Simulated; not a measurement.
Rows from a G0W0 calculation on NaNbO3 (R-3) (G0W0 on LDA, plane waves, PAW; 2×2×2 mesh, 326 empty bands, screening to 108 eV), in eV. Spin-orbit coupling is left out.

| row | Σx | Σc | Vxc | Z |
| --- | --- | --- | --- | --- |
| A | -13.55 | -4.96 | -20.06 | 0.78 |
| B | -25.86 | 4.56 | -20.81 | 0.74 |
| C | -25.53 | 4.56 | -20.47 | 0.74 |
| D | -13.93 | -4.96 | -20.44 | 0.77 |
| E | -13.96 | -4.86 | -20.37 | 0.77 |
| F | -25.94 | 4.50 | -20.98 | 0.74 |

Which rows are filled states and which are empty ones, and how can one tell?

Filled: B, C and F. Empty: A, D and E. The sign of Σc tells: for a filled state bare exchange, which holds its interaction with itself, lies below Vxc (Σx − Vxc is -5.0 eV or lower here) and screening gives part back as a positive Σc. For an empty state Σx lies above Vxc (+6.4 eV or more) and the Coulomb hole leaves Σc negative.

Wall times in the study that this comes from, which may hold more runs than are used here (NaNbO3, 10 atoms), all on 1 × NVIDIA H100 80GB HBM3 (shared by up to 6 runs) with 3 threads of AMD EPYC 7R13 (Zen 3), shared host:

| run | level | k-mesh | cutoff | empty bands | screening cutoff | frequencies | runs | wall time |
| --- | --- | --- | --- | --- | --- | --- | --- | --- |
| SCF and bands | LDA | 6×6×6 | 420 eV | – | – | – | 1 | 7 s |
| G0W0 | LDA | 2×2×2 to 4×4×4 | 420 eV to 1197.3 eV | 115 to 1042 | 54 eV to 234 eV | contour deformation; plasmon pole | 8 | 7 s to 5.9 min each |
| SCF and bands | HSE06 | 4×4×4 | 420 eV | – | – | – | 1 | 25 s |
| SCF and bands | LDA, spin-orbit | 6×6×6 | 420 eV | – | – | – | 1 | 7.8 s |
| G0W0 | HSE06 | 4×4×4 | 420 eV | 703 | 180 eV | contour deformation | 1 | 2.7 min |
| SCF and optical response | LDA | 6×6×6 | 420 eV | – | – | – | 1 | 57 s |
| dielectric response | LDA | 6×6×6 | 420 eV | – | – | – | 1 | 44 s |
| SCF and bands | PBE0 | 4×4×4 | 420 eV | – | – | – | 1 | 39 s |
| G0W0 | PBE0 | 4×4×4 | 420 eV | 703 | 180 eV | contour deformation | 1 | 3.1 min |

[Runs of the session that timed out or met a known fault of the program may be left out.]

[Cells called generated may have been cut or substituted from an entry of the Crystallography Open Database or the Materials Project.]

[Hosts, paths, dates, database ids (printed as entryN), source tags and the programs' standing remarks are cut or masked in the printed files.]
